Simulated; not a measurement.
# Vibrations at H_i in Li9S3N (Pm-3m), part 2 of 2

Aim: the vibrational modes that H_i brings to Li9S3N (Pm-3m) at charge +1. Model: a cell of 208 host atoms with 1 H put in, relaxed beforehand.

Plane-wave PAW DFT, PBEsol; finite-displacement force constants among the atoms nearest to a defect, the others at rest.

So far: Starting point; Vibrational modes, charge +1.

**2. Vibrational modes, charge +1 (continued)**

Frequencies (cm⁻¹): 146, 154, 176, 228, 251, 272, 359, 372, 401, 407, 428, 429, 440, 467, 483, 543, 585, 2263.

The highest modes, neighbours within 0.3 cm⁻¹ together, with the atoms that hold the largest share of the mass-weighted motion:

| mode (cm⁻¹) | modes | mostly on | share |
| --- | --- | --- | --- |
| 2263 | 1 | H209 | 0.97 |
| 585 | 1 | H209 | 0.68 |
| 543 | 1 | H209 | 0.64 |
| 483 | 1 | 4 Li atoms | 1.00 |
| 467 | 1 | 4 Li atoms | 0.95 |
| 440 | 1 | 4 Li atoms | 1.00 |
| 429 | 1 | 4 Li atoms | 1.00 |
| 428 | 1 | 4 Li atoms | 1.00 |
| 407 | 1 | 4 Li atoms | 1.00 |
| 401 | 1 | 4 Li atoms | 0.92 |
| 372 | 1 | 4 Li atoms | 1.00 |
| 359 | 1 | 4 Li atoms | 0.78 |

Displacements in the mode at 2263 cm⁻¹, the longest set to 1:

| atom | x | y | z |
| --- | --- | --- | --- |
| H209 | 0.00 | 1.00 | 0.00 |
| S201 | 0.00 | -0.03 | 0.00 |

The same force constants with one atom's mass changed (harmonic; one of equivalent atoms and modes; a selection: the three modes with most weight on each atom were tried, and rows pass where the shift fits the atom's share). 0.113 u is the muon, whose zero-point motion makes the harmonic value poor.

| atom | mass (u) | new mass (u) | mode (cm⁻¹) | with the new mass (cm⁻¹) | old over new |
| --- | --- | --- | --- | --- | --- |
| H209 | 1.008 | 0.113 | 2263 | 6652 | 0.340 |
| H209 | 1.008 | 2.014 | 2263 | 1626 | 1.392 |
| H209 | 1.008 | 2.014 | 585 | 501 | 1.169 |
| H209 | 1.008 | 2.014 | 543 | 464 | 1.170 |
| H209 | 1.008 | 3.016 | 2263 | 1349 | 1.677 |
| Li88 | 6.940 | 6.015 | 440 | 452 | 0.974 |
| Li88 | 6.940 | 6.015 | 429 | 440 | 0.976 |
| Li88 | 6.940 | 6.015 | 251 | 255 | 0.985 |
| S201 | 32.060 | 33.968 | 176 | 171 | 1.028 |
| S201 | 32.060 | 33.968 | 154 | 149 | 1.028 |
| S201 | 32.060 | 33.968 | 146 | 142 | 1.028 |

**3. Summary of results**

- atoms displaced: 6
- highest modes: 2263, 585, 543, 483 cm⁻¹
- highest mode lies on: H209, share 0.97

What this shows: The highest mode among the displaced atoms lies at 2263 cm⁻¹, with a share of 0.97 on H209. More than 3 % above the host's highest zone-centre mode (586 cm⁻¹, from a linear-response run of the host's unit cell, which may be at another functional or a lower cutoff, so it is good to some per cent) lie 2263 cm⁻¹ (H209). A mode above the host's spectrum can't spread into the crystal, and holding atoms can only lower the highest mode, so that one is local unless the host has higher modes off the zone centre. In the relaxed cell the nearest neighbours of H209 are S201 at 1.39 Å, Li88 at 2.14 Å and Li80 at 2.15 Å. Deuterium moves the 2263 cm⁻¹ mode to 1626 cm⁻¹, a ratio of 1.392 against √2 = 1.414 for a hydrogen on a fixed wall. These values are harmonic: anharmonicity lowers a free stretch of hydrogen by some per cent, and for hydrogen in a short hydrogen bond or a bridge it is much larger. Limits: harmonic modes at zero temperature, the far atoms held, one cell of 209 atoms sampled at the zone centre, and PBEsol's own bond lengths, which move frequencies by a few per cent.

Run time: 13 min on 4 threads of Intel Xeon 6975P-C (Granite Rapids), shared host (phonons of some atoms, from a saved state, PBEsol, Li144HS48N16, 209 atoms, charge +1, k-mesh 1×1×1, cutoff 420 eV). The earlier runs whose files it reads are not counted.

[Hosts, paths, dates, database ids (printed as entryN), source tags and the programs' standing remarks are cut or masked in the printed files.]

[For some hosts the program warned that the k-mesh of the response run may be too coarse for force constants and the static dielectric constant; such warnings are not shown here.]
